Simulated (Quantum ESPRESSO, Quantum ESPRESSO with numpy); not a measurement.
# SiC (Moissanite 3C) under biaxial strain, [111] free, part 2 of 2

How do the gap, the valleys and the masses of SiC (Moissanite 3C) change in a film strained to its substrate, grown along [111]? The cell was relaxed beforehand at this level; its volume lies 1.5 % over that of the starting entry.

Quantum ESPRESSO 7.5; DFT PBE, scalar-relativistic, plane waves, PseudoDojo norm-conserving pseudopotentials, table sr-pbe-0.4.1-standard.

So far, gap (eV): step 4 (band edges, strain +0 %) 1.38; step 6 (strain -0.005) 1.35; step 8 (strain 0.005) 1.35; step 10 (strain -0.01) 1.31; step 12 (strain 0.01) 1.32.

**14. Band edges, strain -1.5 %**

The input, bands.in:

```
&CONTROL
  verbosity = 'high'
  calculation   = 'bands'
  prefix        = 'x'
  outdir        = './tmp'
  pseudo_dir    = './pseudo'
/
&SYSTEM
  nbnd = 12
  ibrav       = 0
  nat         = 2
  ntyp        = 2
  ecutwfc     = 82.0
  occupations = 'smearing'
  smearing    = 'gaussian'
  degauss     = 0.001
/
&ELECTRONS
  diago_full_acc = .true.
  diago_thr_init = 1.0d-9
  conv_thr         = 1.0d-10
  mixing_beta      = 0.7
  electron_maxstep = 100
/
ATOMIC_SPECIES
 Si     28.0850  Si.upf
 C      12.0110  C.upf
CELL_PARAMETERS angstrom
     0.026285232    2.183145489    2.183145489
     2.183145489    0.026285232    2.183145489
     2.183145489    2.183145489    0.026285232
ATOMIC_POSITIONS crystal
 Si    -0.000610295  -0.000610295  -0.000610295
 C      0.750610295   0.750610295   0.750610295
K_POINTS crystal
 159
   0.000000000  0.500000000  0.500000000 1
   0.000167337  0.513898336  0.513898336 1
   0.013898336  0.500167337  0.513898336 1
   0.013898336  0.513898336  0.500167337 1
   0.009945933  0.509945933  0.519655215 1
  -0.009709282  0.509709282  0.500000000 1
   0.009945933  0.519655215  0.509945933 1
  -0.009709282  0.500000000  0.509709282 1
      [... 151 more points cut here ...]
```

Started as:

```bash
> OMP_NUM_THREADS=1 mpirun -n 4 pw.x -nk 4 -in bands.in > bands.out
```

The job ended after 7 s (4 MPI ranks of AMD EPYC 9B14 (Zen 4), shared host; peak memory 0.17 GiB; 27 s of CPU time).

Principal masses from central differences at 0.008 and 0.03 1/Å; none where several bands meet, where no mass tensor could be fitted or where the gap at the point is too small for a parabola; 0.04 and 0.08 1/Å away from Γ, extrapolated to zero step, since the plane-wave count jumps with k; further search points (duplicates, points on the flank of a listed extremum, points without a mass tensor) are left out. Band extrema:

```
      band  point  k1   k2   k3  valleys in the zone  degeneracy  E - E_VBM (eV)  direct gap there (eV)  m1 (m_e)  m2 (m_e)  m3 (m_e)  DOS mass of one valley (m_e)  conductivity mass (m_e)  non-parabolicity (1/eV)
conduction      X   0  0.5  0.5                    3           1           1.278                  4.448     0.211     0.243     0.668                         0.325                     0.29                        -
   valence      Γ   0    0    0                    1           2               0                  6.182         -         -         -                             -                        -                        -
```

The gap is 1.278 eV, -97 meV against the first member of the series.

**15. Cell, strain +1.5 %**

The input, relax.in:

```
&CONTROL
  calculation   = 'relax'
  prefix        = 'x'
  outdir        = './tmp'
  pseudo_dir    = './pseudo'
  tprnfor       = .true.
  tstress       = .true.
  forc_conv_thr = 1.5d-04
  etot_conv_thr = 1.0d-06
  nstep         = 40
/
&SYSTEM
  ibrav       = 0
  nat         = 2
  ntyp        = 2
  ecutwfc     = 82.0
  occupations = 'smearing'
  smearing    = 'gaussian'
  degauss     = 0.001
/
&ELECTRONS
  conv_thr         = 1.0d-10
  mixing_beta      = 0.7
  electron_maxstep = 100
/
&IONS
/
ATOMIC_SPECIES
 Si     28.0850  Si.upf
 C      12.0110  C.upf
CELL_PARAMETERS angstrom
    -0.025945294    2.196606137    2.196606137
     2.196606137   -0.025945294    2.196606137
     2.196606137    2.196606137   -0.025945294
ATOMIC_POSITIONS crystal
 Si     0.000000000   0.000000000   0.000000000
 C      0.750000000   0.750000000   0.750000000
K_POINTS automatic
 8 8 8 0 0 0
```

Started as:

```bash
> OMP_NUM_THREADS=1 mpirun -n 4 pw.x -nk 4 -in relax.in > relax.out
```

The job ended after 7.8 s (4 MPI ranks; peak memory 0.17 GiB).

With a free strain of -0.28 %, built into this cell, the stress on the free axis is gone.

**16. Band edges, strain +1.5 %**

The input, bands.in:

```
&CONTROL
  verbosity = 'high'
  calculation   = 'bands'
  prefix        = 'x'
  outdir        = './tmp'
  pseudo_dir    = './pseudo'
/
&SYSTEM
  nbnd = 12
  ibrav       = 0
  nat         = 2
  ntyp        = 2
  ecutwfc     = 82.0
  occupations = 'smearing'
  smearing    = 'gaussian'
  degauss     = 0.001
/
&ELECTRONS
  diago_full_acc = .true.
  diago_thr_init = 1.0d-9
  conv_thr         = 1.0d-10
  mixing_beta      = 0.7
  electron_maxstep = 100
/
ATOMIC_SPECIES
 Si     28.0850  Si.upf
 C      12.0110  C.upf
CELL_PARAMETERS angstrom
    -0.025945294    2.196606137    2.196606137
     2.196606137   -0.025945294    2.196606137
     2.196606137    2.196606137   -0.025945294
ATOMIC_POSITIONS crystal
 Si     0.000512724   0.000512724   0.000512724
 C      0.749487276   0.749487276   0.749487276
K_POINTS crystal
 106
   0.000000000  0.500000000  0.500000000 1
  -0.000165173  0.513984029  0.513984029 1
   0.013984029  0.499834827  0.513984029 1
   0.013984029  0.513984029  0.499834827 1
   0.009771407  0.509771407  0.519776403 1
  -0.010004997  0.510004997  0.500000000 1
   0.009771407  0.519776403  0.509771407 1
  -0.010004997  0.500000000  0.510004997 1
      [... 98 more points cut here ...]
```

Started as:

```bash
> OMP_NUM_THREADS=1 mpirun -n 4 pw.x -nk 4 -in bands.in > bands.out
```

Wall time 6 s (4 MPI ranks); peak memory 0.17 GiB; 23 s of CPU time.

Principal masses from central differences at 0.008 and 0.03 1/Å; none where several bands meet, where no mass tensor could be fitted or where the gap at the point is too small for a parabola; 0.04 and 0.08 1/Å away from Γ, extrapolated to zero step, since the plane-wave count jumps with k. Band extrema:

```
      band  point  k1   k2   k3  valleys in the zone  degeneracy  E - E_VBM (eV)  direct gap there (eV)  m1 (m_e)  m2 (m_e)  m3 (m_e)  DOS mass of one valley (m_e)  conductivity mass (m_e)  non-parabolicity (1/eV)
conduction      X   0  0.5  0.5                    3           1            1.29                  4.399     0.215     0.248     0.686                         0.332                    0.296                        -
   valence      Γ   0    0    0                    1           1               0                  5.575     0.212      1.48      1.48                         0.775                    0.495                        -
```

The gap is 1.290 eV, -85 meV against the first member of the series.

**17. Cell, strain -2 %**

relax.in, as its differences from that of step 15:

```diff
@@ -31,5 +31,5 @@
 CELL_PARAMETERS angstrom
-    -0.025945294    2.196606137    2.196606137
-     2.196606137   -0.025945294    2.196606137
-     2.196606137    2.196606137   -0.025945294
+     0.035110325    2.181022052    2.181022052
+     2.181022052    0.035110325    2.181022052
+     2.181022052    2.181022052    0.035110325
 ATOMIC_POSITIONS crystal
```

Started as:

```bash
> OMP_NUM_THREADS=1 mpirun -n 4 pw.x -nk 4 -in relax.in > relax.out
```

Wall time 7.6 s (4 MPI ranks); peak memory 0.17 GiB.

With a free strain of +0.40 %, built into this cell, the stress on the free axis is gone.

**18. Band edges, strain -2 %**

The input, bands.in:

```
&CONTROL
  verbosity = 'high'
  calculation   = 'bands'
  prefix        = 'x'
  outdir        = './tmp'
  pseudo_dir    = './pseudo'
/
&SYSTEM
  nbnd = 12
  ibrav       = 0
  nat         = 2
  ntyp        = 2
  ecutwfc     = 82.0
  occupations = 'smearing'
  smearing    = 'gaussian'
  degauss     = 0.001
/
&ELECTRONS
  diago_full_acc = .true.
  diago_thr_init = 1.0d-9
  conv_thr         = 1.0d-10
  mixing_beta      = 0.7
  electron_maxstep = 100
/
ATOMIC_SPECIES
 Si     28.0850  Si.upf
 C      12.0110  C.upf
CELL_PARAMETERS angstrom
     0.035110325    2.181022052    2.181022052
     2.181022052    0.035110325    2.181022052
     2.181022052    2.181022052    0.035110325
ATOMIC_POSITIONS crystal
 Si    -0.000835647  -0.000835647  -0.000835647
 C      0.750835647   0.750835647   0.750835647
K_POINTS crystal
 159
   0.000000000  0.500000000  0.500000000 1
   0.000223519  0.513884818  0.513884818 1
   0.013884818  0.500223519  0.513884818 1
   0.013884818  0.513884818  0.500223519 1
   0.009976101  0.509976101  0.519636097 1
  -0.009659997  0.509659997  0.500000000 1
   0.009976101  0.519636097  0.509976101 1
  -0.009659997  0.500000000  0.509659997 1
      [... 151 more points cut here ...]
```

Started as:

```bash
> OMP_NUM_THREADS=1 mpirun -n 4 pw.x -nk 4 -in bands.in > bands.out
```

It took 7.1 s on 4 MPI ranks; peak memory 0.17 GiB; 28 s of CPU time.

Principal masses from central differences at 0.008 and 0.03 1/Å; none where several bands meet, where no mass tensor could be fitted or where the gap at the point is too small for a parabola; 0.04 and 0.08 1/Å away from Γ, extrapolated to zero step, since the plane-wave count jumps with k; further search points (duplicates, points on the flank of a listed extremum, points without a mass tensor) are left out. Band extrema:

```
      band  point  k1   k2   k3  valleys in the zone  degeneracy  E - E_VBM (eV)  direct gap there (eV)  m1 (m_e)  m2 (m_e)  m3 (m_e)  DOS mass of one valley (m_e)  conductivity mass (m_e)  non-parabolicity (1/eV)
conduction      X   0  0.5  0.5                    3           1           1.239                  4.412     0.206     0.248     0.665                         0.324                    0.289                        -
   valence      Γ   0    0    0                    1           2               0                  6.157         -         -         -                             -                        -                        -
```

The gap is 1.239 eV, -136 meV against the first member of the series.

**19. Cell, strain +2 %**

relax.in, as its differences from that of step 17:

```diff
@@ -31,5 +31,5 @@
 CELL_PARAMETERS angstrom
-     0.035110325    2.181022052    2.181022052
-     2.181022052    0.035110325    2.181022052
-     2.181022052    2.181022052    0.035110325
+    -0.034558929    2.198941032    2.198941032
+     2.198941032   -0.034558929    2.198941032
+     2.198941032    2.198941032   -0.034558929
 ATOMIC_POSITIONS crystal
```

Started as:

```bash
> OMP_NUM_THREADS=1 mpirun -n 4 pw.x -nk 4 -in relax.in > relax.out
```

Run time: 7.7 s. Hardware: 4 MPI ranks; peak memory 0.17 GiB; 30 s of CPU time.

With a free strain of -0.37 %, built into this cell, the stress on the free axis is gone.

**20. Band edges, strain +2 %**

The input, bands.in:

```
&CONTROL
  verbosity = 'high'
  calculation   = 'bands'
  prefix        = 'x'
  outdir        = './tmp'
  pseudo_dir    = './pseudo'
/
&SYSTEM
  nbnd = 12
  ibrav       = 0
  nat         = 2
  ntyp        = 2
  ecutwfc     = 82.0
  occupations = 'smearing'
  smearing    = 'gaussian'
  degauss     = 0.001
/
&ELECTRONS
  diago_full_acc = .true.
  diago_thr_init = 1.0d-9
  conv_thr         = 1.0d-10
  mixing_beta      = 0.7
  electron_maxstep = 100
/
ATOMIC_SPECIES
 Si     28.0850  Si.upf
 C      12.0110  C.upf
CELL_PARAMETERS angstrom
    -0.034558929    2.198941032    2.198941032
     2.198941032   -0.034558929    2.198941032
     2.198941032    2.198941032   -0.034558929
ATOMIC_POSITIONS crystal
 Si     0.000663708   0.000663708   0.000663708
 C      0.749336292   0.749336292   0.749336292
K_POINTS crystal
 106
   0.000000000  0.500000000  0.500000000 1
  -0.000220009  0.513998893  0.513998893 1
   0.013998893  0.499779991  0.513998893 1
   0.013998893  0.513998893  0.499779991 1
   0.009743143  0.509743143  0.519797425 1
  -0.010054282  0.510054282  0.500000000 1
   0.009743143  0.519797425  0.509743143 1
  -0.010054282  0.500000000  0.510054282 1
      [... 98 more points cut here ...]
```

Started as:

```bash
> OMP_NUM_THREADS=1 mpirun -n 4 pw.x -nk 4 -in bands.in > bands.out
```

Wall time 5.7 s (4 MPI ranks); peak memory 0.17 GiB; 22 s of CPU time.

Principal masses from central differences at 0.008 and 0.03 1/Å; none where several bands meet, where no mass tensor could be fitted or where the gap at the point is too small for a parabola; 0.04 and 0.08 1/Å away from Γ, extrapolated to zero step, since the plane-wave count jumps with k. Band extrema:

```
      band  point  k1   k2   k3  valleys in the zone  degeneracy  E - E_VBM (eV)  direct gap there (eV)  m1 (m_e)  m2 (m_e)  m3 (m_e)  DOS mass of one valley (m_e)  conductivity mass (m_e)  non-parabolicity (1/eV)
conduction      X   0  0.5  0.5                    3           1           1.263                   4.35     0.211     0.255     0.689                         0.334                    0.297                        -
   valence      Γ   0    0    0                    1           1               0                  5.408     0.215      1.41      1.41                         0.755                    0.495                        -
```

The gap is 1.263 eV, -112 meV against the first member of the series.

**21. The series**

This step: DFT PBE, scalar-relativistic, plane waves, PseudoDojo norm-conserving pseudopotentials, table sr-pbe-0.4.1-standard (Quantum ESPRESSO with numpy post-processing).

In-plane strain imposed, axis 111 free. Series, by row:

```
imposed strain  strain of the first free axis  strain of the second free axis  pressure (GPa)  volume (Å³/atom)  gap (eV)  VBM            CBM  electron conductivity mass (m_e)  hole conductivity mass (m_e)  next valence level below the top (eV)
         -0.02                        0.00405                               -            8.35             10.12     1.239    Γ  X (0,0.5,0.5)                             0.289                         0.656                                      -
        -0.015                        0.00301                               -            6.13             10.22     1.278    Γ  X (0,0.5,0.5)                              0.29                         0.657                                      -
         -0.01                        0.00199                               -            4.01             10.31     1.314    Γ  X (0,0.5,0.5)                             0.291                         0.672                                      -
        -0.005                        0.00102                               -            1.96              10.4     1.346    Γ  X (0,0.5,0.5)                             0.292                         0.698                                 0.0591
             0                              0                               -            0.01              10.5     1.375    Γ  X (0,0.5,0.5)                             0.293                         0.547                                      -
         0.005                       -9.30e-4                               -           -1.87              10.6     1.346    Γ  X (0,0.5,0.5)                             0.294                         0.497                                 0.0541
          0.01                       -0.00186                               -           -3.66             10.69     1.317    Γ  X (0,0.5,0.5)                             0.295                         0.491                                 0.1044
         0.015                       -0.00277                               -           -5.37             10.79      1.29    Γ  X (0,0.5,0.5)                             0.296                         0.495                                      -
          0.02                       -0.00367                               -           -7.01             10.88     1.263    Γ  X (0,0.5,0.5)                             0.297                         0.495                                      -
```

**22. Outcome**

```json
{
  "strain -2 %": "gap 1.239 eV, electron conductivity mass 0.289 mₑ",
  "strain -1.5 %": "gap 1.278 eV, electron conductivity mass 0.29 mₑ",
  "strain -1 %": "gap 1.314 eV, electron conductivity mass 0.291 mₑ",
  "strain -0.5 %": "gap 1.346 eV, electron conductivity mass 0.292 mₑ",
  "strain +0 %": "gap 1.375 eV, electron conductivity mass 0.293 mₑ",
  "strain +0.5 %": "gap 1.346 eV, electron conductivity mass 0.294 mₑ",
  "strain +1 %": "gap 1.317 eV, electron conductivity mass 0.295 mₑ",
  "strain +1.5 %": "gap 1.290 eV, electron conductivity mass 0.296 mₑ",
  "strain +2 %": "gap 1.263 eV, electron conductivity mass 0.297 mₑ"
}
```

In words: Under compression the gap changes by -68 meV for each per cent of compression (line through 5 points, worst residual 4 meV). Under tension the gap changes by -56 meV for each per cent of tension (line through 5 points, worst residual 1 meV). At small strain the free axis responds with -0.19 times the imposed strain. The strain splits the valence top: the next level lies 59 meV below it at -0.5 % and 104 meV below it at +1 %. Without spin–orbit coupling, spacings that are not well above its splitting, and the hole masses, are not those of the real crystal. The structure type is kept, and no dislocations or phase changes relieve the strain. Valleys keep the names that they have in the unstrained crystal. The electron mass in the table averages three directions; which valleys are lowest decides the masses in and across the plane. Masses in the series are curvatures where the edge is a single band and thermal averages where it is degenerate or crowded, so they are not all alike in kind. Semilocal functionals usually give gaps that are too small, and light masses that are too light along with them.

[Launcher and loader lines and one remark on files are left out of these logs.]

[Logs are printed without paths, hosts, clocks, repeated set-up lines and the standing remarks that a program may print on its own settings, such as how far it seeks lower states.]

[Hosts, paths, dates, database ids (printed as entryN), source tags and the programs' standing remarks are cut or masked in the printed files.]
